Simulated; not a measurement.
# CsGeCl3 (R3m): V_Cs, q = +1

How does the lattice of CsGeCl3 (R3m) respond to V_Cs at charge +1, and which states lie at the filling edge? The model is a cell of 40 host atoms with 1 Cs taken out.

Method: plane-wave PAW DFT, PBEsol; relaxation and single points of a defect supercell at fixed charge in a uniform background.

## Step 1: The structure

The cell holds 39 atoms: 8 Ge, 24 Cl and 7 Cs. Cell: a = 10.572 Å, b = 10.572 Å, c = 10.572 Å, α = 89.7°, β = 89.7°, γ = 89.7°. It derives from CsGeCl3 (space group R3m). Nearest the centre at fractional (0.498, 0.498, 0.498): Cl9 at 3.73 Å, Cl8 at 3.73 Å, Cl22 at 3.73 Å, Cl12 at 3.73 Å, Cl23 at 3.73 Å, Cl14 at 3.73 Å, Cl32 at 3.73 Å, Cl19 at 3.73 Å. The cell carries charge +1.

Structure file:

```xyz
39
Lattice="7.4566 4.3051 6.1350 -7.4566 4.3051 6.1350 0.0000 -8.6102 6.1350" Properties=species:S:1:pos:R:3 pbc="T T T"
Ge    0.0000    0.0000    4.6722
Cl    0.0000   -2.0391    5.9905
Cl   -1.7659    1.0195    5.9905
Cl    1.7659    1.0195    5.9905
Cs    0.0000   -4.3051   12.2275
Ge    0.0000   -4.3051    7.7397
Cl    0.0000   -6.3442    9.0580
Cl   -1.7659   -3.2856    9.0580
Cl    1.7659   -3.2856    9.0580
Cs   -3.7283    2.1525   12.2275
Ge   -3.7283    2.1525    7.7397
Cl   -3.7283    0.1135    9.0580
Cl   -5.4942    3.1721    9.0580
Cl   -1.9624    3.1721    9.0580
Cs   -3.7283   -2.1525   15.2950
Ge   -3.7283   -2.1525   10.8071
Cl   -3.7283   -4.1916   12.1254
Cl   -5.4942   -1.1330   12.1254
Cl   -1.9624   -1.1330   12.1254
Cs    3.7283    2.1525   12.2275
Ge    3.7283    2.1525    7.7397
Cl    3.7283    0.1135    9.0580
Cl    1.9624    3.1721    9.0580
Cl    5.4942    3.1721    9.0580
Cs    3.7283   -2.1525   15.2950
Ge    3.7283   -2.1525   10.8071
Cl    3.7283   -4.1916   12.1254
Cl    1.9624   -1.1330   12.1254
Cl    5.4942   -1.1330   12.1254
Cs    0.0000    4.3051   15.2950
Ge    0.0000    4.3051   10.8071
Cl    0.0000    2.2660   12.1254
Cl   -1.7659    5.3246   12.1254
Cl    1.7659    5.3246   12.1254
Cs    0.0000    0.0000   18.3625
Ge    0.0000    0.0000   13.8746
Cl    0.0000   -2.0391   15.1929
Cl   -1.7659    1.0195   15.1929
Cl    1.7659    1.0195   15.1929
```

The host's dielectric constants go in as inputs: (5.05, 5.05, 4.92) for the electrons alone, (20.45, 20.45, 16.14) with the ions, computed on the host (DFPT, PBEsol).

The cell's shortest repeat is 10.6 Å.

## Step 2: Relaxation, PBEsol

Random displacements of about 0.05 Å break the site symmetry at the start, so that the relaxation can reach a distorted minimum if there is one. Forces are taken at one point at (¼, ¼, ¼). The cell holds 1 electron fewer than the neutral one, with a uniform background that keeps it neutral on the whole.

The input, qp1.relax/input.yaml:

```yaml
crystal:
  lattice:
    - [3.72831768, 2.15254522, 3.06748203]
    - [-3.72831768, 2.15254522, 3.06748203]
    - [0.0, -4.30509043, 3.06748203]
  atoms:
    - { symbol: Cs, position: [0.99539205, 0.99539205, 0.99539205] }
    - { symbol: Ge, position: [0.50771041, 0.50771041, 0.50771041] }
    - { symbol: Cl, position: [0.4930849, 0.4930849, 0.96672776] }
    - { symbol: Cl, position: [0.4930849, 0.96672776, 0.4930849] }
    - { symbol: Cl, position: [0.96672776, 0.4930849, 0.4930849] }
  supercell: [2, 2, 2]
  defects: [{ vacancy: 0 }]
total_charge: 1
basis:
  ecutwfc: 420
  xc_grid: 2
hamiltonian:
  xc: pbesol
kpoints:
  mp_grid: { grid: [1, 1, 1], shift: [0.25, 0.25, 0.25] }
scf:
  occupations: { method: fixed }
  max_iter: 60
output:
  forces: true
  charged_corrections:
    epsilon: [5.05, 5.05, 4.92]
    static_epsilon: [20.45, 20.45, 16.14]
relax:
  f_tol: 0.02
  max_steps: 80
  random_displacement: { amplitude: 0.05, seed: 3122 }
checkpoint:
  write: "../qp1.relax.run"
  compress: false
  write_wavefunctions: true
  write_every: 100000
```

Command:

```
$ dft run input.yaml --threads 4 --pin off --max-ram 6594MiB --backend cpu --events-out ev --progress --plain --runs-dir out
```

Numbers of over 12 decimals in the logs are rounded to 6 here.

Log:

```text
[... repeated set-up lines and file paths are left out, and long positions are rounded to six places ...]
Engine: dft, aarch64-unknown-linux-gnu
Pseudopotentials: kind: paw
Pseudopotential: Ge, paw, valence charge 14, recommended cutoff 420 eV (normal), Ge.paw
Pseudopotential: Cl, paw, valence charge 7, recommended cutoff 420 eV (normal), Cl.paw
Pseudopotential: Cs, paw, valence charge 9, recommended cutoff 420 eV (normal), Cs.paw
Functional definition: PBEsol
  exchange = pbesol_x
  correlation = pbesol_c
Crystal: 39 atoms, lattice volume = 1181.649 Å³
Basis set: ecut = 420 eV, 23073 PW (Γ), exchange–correlation on 144×144×144 points (8 copies of the dense FFT grid, shifted against one another)
Bands: 210, of which v1, the nominal top of the filled ones, is band 171 counted from 1 (170 counted from 0)
Symmetry: 1 space group operations
k-points: 1
Non-local potential: Ge, projectors of the file, l = 0: 2, l = 1: 2, l = 2: 3, l = 3: 1
Non-local potential: Cl, projectors of the file, l = 0: 2, l = 1: 2, l = 2: 2
Non-local potential: Cs, projectors of the file, l = 0: 3, l = 1: 2, l = 2: 2, l = 3: 2
PAW form: soft (Blöchl's): semilocal exchange-correlation on the pseudo side does not see the compensation charge
PAW frozen core: Ge, regenerated for the run's functional, and the local potential with it (the file was generated under x = pbe(κ = 0.804, μ = 0.219515), c = pbe(β = 0.066725))
PAW frozen core: Cl, regenerated for the run's functional, and the local potential with it (the file was generated under x = pbe(κ = 0.804, μ = 0.219515), c = pbe(β = 0.066725))
PAW frozen core: Cs, regenerated for the run's functional, and the local potential with it (the file was generated under x = pbe(κ = 0.804, μ = 0.219515), c = pbe(β = 0.066725))
PAW one-centre angular grid: Ge, 590 points (default); XC on 64 Gauss nodes
PAW one-centre angular grid: Cl, 110 points (default); XC on 64 Gauss nodes
PAW one-centre angular grid: Cs, 194 points (default); XC on 64 Gauss nodes
Initial density: superposition of atomic densities (neutral atoms scaled as one to the charged cell's electrons: chi_scale 0, normalization atom), corrected by the library's trained network
Initial wavefunctions: pseudopotential atomic-orbital guess
Functional: x = pbesol(κ = 0.804, μ = 0.123457), c = pbesol(β = 0.046)
SCF iter   1: F=—  HF=-98641.542759 eV  |F-HF|=—  |Δ(HF+E_count)|=         —  Δρ=6.15e-3  dr2=3.88e-1  ethr=1.77e-3  ⟨swp⟩=5.0  Hψ=645  notcnv=0  defer=36
preconditioner: auto → Resta (q_TF=auto, 2.219 Å⁻¹)  ε∞=3.5  [insulator: Δε(μ)=0.419 eV  Ē_g=10.819 eV  n_scr=214 (ndim 8)  ℏωp=17.0 eV  f_vac=0.072  ε∞_Penn≈3.5]
SCF iter   2: F=—  HF=-98641.405688 eV  |F-HF|=—  |Δ(HF+E_count)|=   1.37e-1  Δρ=2.67e-3  dr2=7.04e-2  ethr=1.13e-4  ⟨swp⟩=3.0  Hψ=401  notcnv=0  defer=37
SCF iter   3: F=—  HF=-98641.384937 eV  |F-HF|=—  |Δ(HF+E_count)|=   2.08e-2  Δρ=1.07e-3  dr2=4.04e-2  ethr=2.06e-5  ⟨swp⟩=3.0  Hψ=352  notcnv=0  defer=37
SCF iter   4: F=—  HF=-98641.379995 eV  |F-HF|=—  |Δ(HF+E_count)|=   4.94e-3  Δρ=3.87e-4  dr2=4.74e-3  ethr=1.18e-5  ⟨swp⟩=4.0  Hψ=341  notcnv=0  defer=37
SCF iter   5: F=—  HF=-98641.380465 eV  |F-HF|=—  |Δ(HF+E_count)|=   4.70e-4  Δρ=1.75e-4  dr2=1.12e-3  ethr=1.39e-6  ⟨swp⟩=2.0  Hψ=334  notcnv=0  defer=37
SCF iter   6: F=—  HF=-98641.380463 eV  |F-HF|=—  |Δ(HF+E_count)|=   2.17e-6  Δρ=9.54e-5  dr2=2.93e-4  ethr=3.28e-7  ⟨swp⟩=3.0  Hψ=315  notcnv=0  defer=37
SCF iter   7: F=—  HF=-98641.380421 eV  |F-HF|=—  |Δ(HF+E_count)|=   4.18e-5  Δρ=3.17e-5  dr2=3.26e-5  ethr=8.55e-8  ⟨swp⟩=2.0  Hψ=344  notcnv=0  defer=37
SCF iter   8: F=-98641.380409 eV  HF=-98641.380411 eV  |F-HF|=2.53e-6  |Δ(HF+E_count)|=   9.88e-6  Δρ=1.26e-5  dr2=4.32e-6  ethr=2.92e-9  ⟨swp⟩=4.0  Hψ=616  notcnv=0
SCF 1 converged in 8 iterations: F = -98641.380409 eV  dr2 = 4.32e-6
  greatest PAW one-centre occupation: 0.999 electrons in one spin orbital (limit 2), on the Ge atom at site 30 (counted from 0), in its partial waves of l = 2
relax step   1: F+E_penalty+E_count = -98641.38040883 eV  Δ(F+E_penalty+E_count) = +0.000e0 eV  max|allowed force component| = 7.632e-1 eV/Å  Δτ_max = 0.0000 Å  (8 SCF iters, dr2 threshold 1.00e-5 eV, accepted)
[... the SCF cycles and remarks between the steps are left out from here to the last step ...]
relax step   2: F+E_penalty+E_count = -98641.67595339 eV  Δ(F+E_penalty+E_count) = -2.955e-1 eV  max|allowed force component| = 3.379e-1 eV/Å  Δτ_max = 0.1114 Å  (7 SCF iters, dr2 threshold 3.64e-5 eV, accepted)
relax step   3: F+E_penalty+E_count = -98641.68747581 eV  Δ(F+E_penalty+E_count) = -1.152e-2 eV  max|allowed force component| = 3.539e-1 eV/Å  Δτ_max = 0.2000 Å  (8 SCF iters, dr2 threshold 7.14e-6 eV, accepted)
relax step   4: F+E_penalty+E_count = -98641.82835902 eV  Δ(F+E_penalty+E_count) = -1.409e-1 eV  max|allowed force component| = 4.477e-2 eV/Å  Δτ_max = 0.1140 Å  (6 SCF iters, dr2 threshold 2.46e-5 eV, accepted)
SCF iter   1: F=—  HF=-98641.841931 eV  |F-HF|=—  |Δ(HF+E_count)|=         —  Δρ=1.14e-3  dr2=2.80e-2  ethr=8.32e-5  ⟨swp⟩=5.0  Hψ=431  notcnv=0  defer=36
SCF iter   2: F=—  HF=-98641.834298 eV  |F-HF|=—  |Δ(HF+E_count)|=   7.63e-3  Δρ=4.87e-4  dr2=4.76e-3  ethr=8.20e-6  ⟨swp⟩=2.0  Hψ=324  notcnv=0  defer=36
SCF iter   3: F=—  HF=-98641.832867 eV  |F-HF|=—  |Δ(HF+E_count)|=   1.43e-3  Δρ=1.33e-4  dr2=6.58e-4  ethr=1.39e-6  ⟨swp⟩=3.0  Hψ=313  notcnv=0  defer=36
SCF iter   4: F=—  HF=-98641.832806 eV  |F-HF|=—  |Δ(HF+E_count)|=   6.08e-5  Δρ=7.18e-5  dr2=2.28e-4  ethr=1.92e-7  ⟨swp⟩=2.0  Hψ=322  notcnv=0  defer=36
SCF iter   5: F=—  HF=-98641.832812 eV  |F-HF|=—  |Δ(HF+E_count)|=   5.88e-6  Δρ=2.57e-5  dr2=1.64e-5  ethr=6.67e-8  ⟨swp⟩=2.0  Hψ=338  notcnv=0  defer=35
SCF iter   6: F=—  HF=-98641.833361 eV  |F-HF|=—  |Δ(HF+E_count)|=   5.49e-4  Δρ=8.83e-6  dr2=1.66e-6  ethr=4.81e-9  ⟨swp⟩=2.0  Hψ=346  notcnv=0  defer=35
SCF iter   7: F=—  HF=-98641.833362 eV  |F-HF|=—  |Δ(HF+E_count)|=   1.15e-6  Δρ=2.94e-6  dr2=1.53e-7  ethr=4.87e-10  ⟨swp⟩=2.0  Hψ=346  notcnv=0  defer=35
SCF iter   8: F=-98641.833362 eV  HF=-98641.833363 eV  |F-HF|=2.66e-8  |Δ(HF+E_count)|=   2.14e-7  Δρ=1.28e-6  dr2=6.97e-8  ethr=2.92e-11  ⟨swp⟩=4.0  Hψ=687  notcnv=0
SCF 5 converged in 8 iterations: F = -98641.833362 eV  dr2 = 6.97e-8
relax step   5: F+E_penalty+E_count = -98641.83336250 eV  Δ(F+E_penalty+E_count) = -5.003e-3 eV  max|allowed force component| = 9.808e-3 eV/Å  Δτ_max = 0.0429 Å  (8 SCF iters, accepted)
NSCF: frozen V_eff on 1 k-points
the band table was solved once a step of the walk had ended and its energy, with any forces and stress, was formed, with the checks that follow a solve (1013 applications of the Hamiltonian). They found nothing against the state; [...]
SCF converged after 8 iterations
Free energy (F): -98641.833362 eV
Harris-Foulkes:  -98641.833363 eV  (|F-HF|=2.66e-8)
Internal energy: -98641.833362 eV  (E = F + TS)
E sigma→0 (E₀):  -98641.833362 eV
Fermi energy:    2.998976 eV
--- Per-component energies (eV) ---
  E_band       = -2554.882854
  E_kinetic    = 5711.289582
  E_local      = -33023.155937  (includes V_loc(G=0)·N_el)
  E_nonlocal   = 4238.986205
  E_hartree    = 13662.692259
  E_xc         = -4336.230097
  E_vxc        = -4291.198532  (∫ρ·V_xc dr)
  E_paw        = -66078.249848  (= ΣΔE_a)
  E_vpaw       = -2516.194788  (= ΣTr[D̂ρ^β])
  E_aug_tail   = 0.004887  (compensation charges beyond the density's cutoff)
  E_ewald      = -18827.405396
  E_core_change = 10.234981  (= ΣΔE_core)
  E_smearing   = -0.000000  (= −TS)
  E_closure    = -0.000000  (closes the sum)
  E_deformation_potential = 10.322776  (in the stress; not in F)
  Σ components = -98641.833362   (vs F -98641.833362, Δ=0.00e0)
--- Forces (eV/Å), atoms counted from 1 ---
  atom   1  Ge     0.00042843     0.00133423     0.00646387
  atom   2  Cl    -0.00014344     0.00646329    -0.00640793
  atom   3  Cl     0.00628245    -0.00365993    -0.00739320
  atom   4  Cl    -0.00614121    -0.00379263    -0.00811287
  atom   5  Cs    -0.00056809     0.00116793    -0.00163846
  atom   6  Ge    -0.00063599     0.00516111     0.00279762
  atom   7  Cl    -0.00023466     0.00209288     0.00487790
  atom   8  Cl     0.00181017    -0.00240819    -0.00047878
  atom   9  Cl    -0.00188314    -0.00323670    -0.00005205
  atom  10  Cs     0.00116131    -0.00053626    -0.00191398
  atom  11  Ge     0.00590418    -0.00308800     0.00406356
  atom  12  Cl    -0.00131900     0.00329330    -0.00149675
  atom  13  Cl     0.00238020    -0.00188488     0.00536708
  atom  14  Cl    -0.00441738    -0.00069722    -0.00032510
  atom  15  Cs    -0.00092043    -0.00060527    -0.00165776
  atom  16  Ge    -0.00039855     0.00059542    -0.00980871
  atom  17  Cl     0.00218781    -0.00375054     0.00396445
  atom  18  Cl    -0.00264986     0.00478431     0.00352923
  atom  19  Cl    -0.00535157    -0.00269907    -0.00176305
  atom  20  Cs    -0.00180104     0.00025851    -0.00165215
  atom  21  Ge    -0.00584240    -0.00261432     0.00348379
  atom  22  Cl     0.00224857     0.00412981    -0.00207916
  atom  23  Cl     0.00479361    -0.00114360    -0.00059494
  atom  24  Cl    -0.00143051    -0.00182642     0.00622698
  atom  25  Cs     0.00038273    -0.00023842    -0.00109671
  atom  26  Ge    -0.00066259     0.00004783    -0.00824220
  atom  27  Cl    -0.00263955    -0.00352436     0.00400482
  atom  28  Cl     0.00579710    -0.00287167    -0.00183293
  atom  29  Cl     0.00202934     0.00487375     0.00324625
  atom  30  Cs     0.00096675     0.00084371    -0.00164695
  atom  31  Ge    -0.00077924     0.00048173    -0.00909462
  atom  32  Cl     0.00065103     0.00532151    -0.00041695
  atom  33  Cl    -0.00452707    -0.00027673     0.00332227
  atom  34  Cl     0.00420850    -0.00072516     0.00246698
  atom  35  Cs     0.00112070    -0.00005897    -0.00365569
  atom  36  Ge     0.00128957     0.00015154     0.00506832
  atom  37  Cl    -0.00065144    -0.00501069     0.00309612
  atom  38  Cl    -0.00388695     0.00172231     0.00399160
  atom  39  Cl     0.00329482     0.00191748     0.00536395
  max |Σ_I F_I| component: 5.32e-5 eV/Å
--- Charged-cell corrections in eV (Makov–Payne, q = +1.000 e, ε = [20.450, 20.450, 16.140]) ---
  F (periodic)     = -98641.833362  (uncorrected; the corrections below are reported, never added to it)
  E_corr1          = +0.102366  (monopole, q²α_M/2ε̄L, of the cell on which ε is isotropic)
  F Makov-Payne    = -98641.730996  (F + E_corr1; no measured alignment; for a localised charge, not one spread in a band: unchecked)
  no potential alignment in this run, which stands beside a crystal: run the host's input off dft write-host-input, and read the two finished runs by dft place-levels (neither reads a slab, a wire or a sheet, whose cell leaves a vacuum)
--- Band table (eV) ---
  k-point 0: bands = ["-20.9951", "-20.9950", "-20.9669", "-20.9648", [... 202 left out ...] "9.7248", "9.7256", "9.7420", "9.8456"]
--- Relaxed structure (5 steps of the walk, 5 accepted, 0 SCFs on fresh bases) ---
  F+E_penalty+E_count = -98641.83336250 eV   max|allowed force component| = 9.808e-3 eV/Å
  atoms:
    - { symbol: Ge, position: [0.262317, 0.261352, 0.260968] }
    - { symbol: Cl, position: [0.241552, 0.240559, 0.481754] }
    - { symbol: Cl, position: [0.241634, 0.482174, 0.240372] }
    - { symbol: Cl, position: [0.483155, 0.240751, 0.240425] }
    - { symbol: Cs, position: [0.500290, 0.499155, 0.997624] }
    - { symbol: Ge, position: [0.262767, 0.261618, 0.756407] }
    - { symbol: Cl, position: [0.242842, 0.241657, 0.979577] }
    - { symbol: Cl, position: [0.243361, 0.482811, 0.750214] }
    - { symbol: Cl, position: [0.483955, 0.242209, 0.750081] }
    - { symbol: Cs, position: [0.500216, 0.997976, 0.498827] }
    - { symbol: Ge, position: [0.262711, 0.756842, 0.261269] }
    - { symbol: Cl, position: [0.243480, 0.750824, 0.482498] }
    - { symbol: Cl, position: [0.242680, 0.979985, 0.241075] }
    - { symbol: Cl, position: [0.483930, 0.750598, 0.241727] }
    - { symbol: Cs, position: [0.497851, 0.996657, 0.996295] }
    - { symbol: Ge, position: [0.263126, 0.757150, 0.756900] }
    - { symbol: Cl, position: [0.243735, 0.744969, 0.980816] }
    - { symbol: Cl, position: [0.243867, 0.981100, 0.744927] }
    - { symbol: Cl, position: [0.484781, 0.751649, 0.751485] }
    - { symbol: Cs, position: [0.999050, 0.499138, 0.498931] }
    - { symbol: Ge, position: [0.757781, 0.261747, 0.261332] }
    - { symbol: Cl, position: [0.751766, 0.242535, 0.482584] }
    - { symbol: Cl, position: [0.751634, 0.482966, 0.241744] }
    - { symbol: Cl, position: [0.980905, 0.241654, 0.241089] }
    - { symbol: Cs, position: [0.997695, 0.496706, 0.996256] }
    - { symbol: Ge, position: [0.758206, 0.262044, 0.756859] }
    - { symbol: Cl, position: [0.746007, 0.242708, 0.980815] }
    - { symbol: Cl, position: [0.752639, 0.483709, 0.751451] }
    - { symbol: Cl, position: [0.982191, 0.242852, 0.744971] }
    - { symbol: Cs, position: [0.997585, 0.996693, 0.496388] }
    - { symbol: Ge, position: [0.758261, 0.757223, 0.261692] }
    - { symbol: Cl, position: [0.752467, 0.751560, 0.483287] }
    - { symbol: Cl, position: [0.746155, 0.981220, 0.242585] }
    - { symbol: Cl, position: [0.982254, 0.745235, 0.242639] }
    - { symbol: Cs, position: [0.996619, 0.995736, 0.995275] }
    - { symbol: Ge, position: [0.758164, 0.757132, 0.756698] }
    - { symbol: Cl, position: [0.747443, 0.746275, 0.981573] }
    - { symbol: Cl, position: [0.747224, 0.982004, 0.745590] }
    - { symbol: Cl, position: [0.983009, 0.745992, 0.745468] }
```

Run time: 43 s. Hardware: 4 threads of Arm Neoverse V2, shared host; peak memory 1.6 GiB.

Step by step:

| step | energy less that of the first step (eV) | largest force component (eV/Å) |
| --- | --- | --- |
| 1 | 0.0000 | 0.7632 |
| 2 | -0.2955 | 0.3379 |
| 3 | -0.3071 | 0.3539 |
| 4 | -0.4480 | 0.0448 |
| 5 | -0.4530 | 0.0098 |

The atoms that moved most (Å, from the sites as typed, ahead of the random displacement, the mean shift of all atoms taken out):

| atom | dx | dy | dz | length |
| --- | --- | --- | --- | --- |
| Ge1 | 0.000 | 0.000 | 0.133 | 0.133 |
| Ge21 | -0.037 | -0.021 | 0.110 | 0.118 |
| Ge6 | 0.001 | 0.042 | 0.110 | 0.118 |
| Ge11 | 0.036 | -0.021 | 0.110 | 0.118 |
| Ge16 | 0.037 | 0.020 | 0.088 | 0.097 |
| Ge31 | 0.000 | -0.042 | 0.088 | 0.097 |
| Ge26 | -0.036 | 0.020 | 0.087 | 0.097 |
| Cl2 | 0.000 | -0.041 | -0.085 | 0.095 |

The relaxed structure:

```xyz
39
Lattice="7.4566 4.3051 6.1350 -7.4566 4.3051 6.1350 0.0000 -8.6102 6.1350" Properties=species:S:1:pos:R:3 pbc="T T T"
Ge    0.0072    0.0075    4.8137
Cl    0.0074   -2.0725    5.9133
Cl   -1.7936    1.0464    5.9152
Cl    1.8075    1.0464    5.9161
Cs    0.0085   -4.2870   12.2519
Ge    0.0086   -4.2553    7.8576
Cl    0.0088   -6.3485    8.9821
Cl   -1.7855   -3.3332    9.0576
Cl    1.8026   -3.3321    9.0567
Cs   -3.7116    2.1549   12.2516
Ge   -3.6846    2.1397    7.8578
Cl   -3.7831    0.1262    9.0601
Cl   -5.4978    3.1880    8.9800
Cl   -1.9885    3.2334    9.0568
Cs   -3.7194   -2.1443   15.2810
Ge   -3.6838   -2.1247   10.9029
Cl   -3.7375   -4.1885   12.0829
Cl   -5.4973   -1.1404   12.0852
Cl   -1.9899   -1.1475   12.1958
Cs    3.7277    2.1539   12.2523
Ge    3.6987    2.1390    7.8580
Cl    3.7972    0.1254    9.0606
Cl    2.0034    3.2336    9.0573
Cl    5.5123    3.1874    8.9794
Cs    3.7357   -2.1444   15.2801
Ge    3.6997   -2.1244   10.9025
Cl    3.7529   -4.1885   12.0830
Cl    2.0053   -1.1475   12.1951
Cl    5.5130   -1.1404   12.0860
Cs    0.0067    4.3116   15.2801
Ge    0.0077    4.2711   10.9029
Cl    0.0068    2.3138   12.1921
Cl   -1.7528    5.3478   12.0856
Cl    1.7674    5.3478   12.0867
Cs    0.0066    0.0078   18.3290
Ge    0.0077    0.0082   13.9386
Cl    0.0087   -2.0209   15.1858
Cl   -1.7507    1.0248   15.1829
Cl    1.7674    1.0249   15.1808
```

The largest force component ends at 0.0098 eV/Å, within the tolerance of 0.02 eV/Å. The energy fell by 0.45 eV, counted from the randomly displaced start.

Neighbours of the ideal centre at the end:

| atom | distance (Å) |
| --- | --- |
| Cl8 | 3.783 |
| Cl12 | 3.787 |
| Cl9 | 3.790 |
| Cl14 | 3.797 |
| Cl22 | 3.801 |
| Cl23 | 3.805 |
| Cl19 | 3.807 |
| Cl32 | 3.814 |
| Cl28 | 3.814 |
| Cl2 | 3.852 |
| Cl3 | 3.852 |
| Cl4 | 3.858 |

(Part 1 of 2 ends here.)

[Logs are printed without paths, hosts, clocks, repeated set-up lines and the standing remarks that a program may print on its own settings, such as how far it seeks lower states.]

[Hosts, paths, dates, database ids (printed as entryN), source tags and the programs' standing remarks are cut or masked in the printed files.]

[A defect's name tells the site on which it was built; relaxed atoms can leave that site.]

[For some hosts the program warned that the k-mesh of the response run may be too coarse for force constants and the static dielectric constant; such warnings are not shown here.]
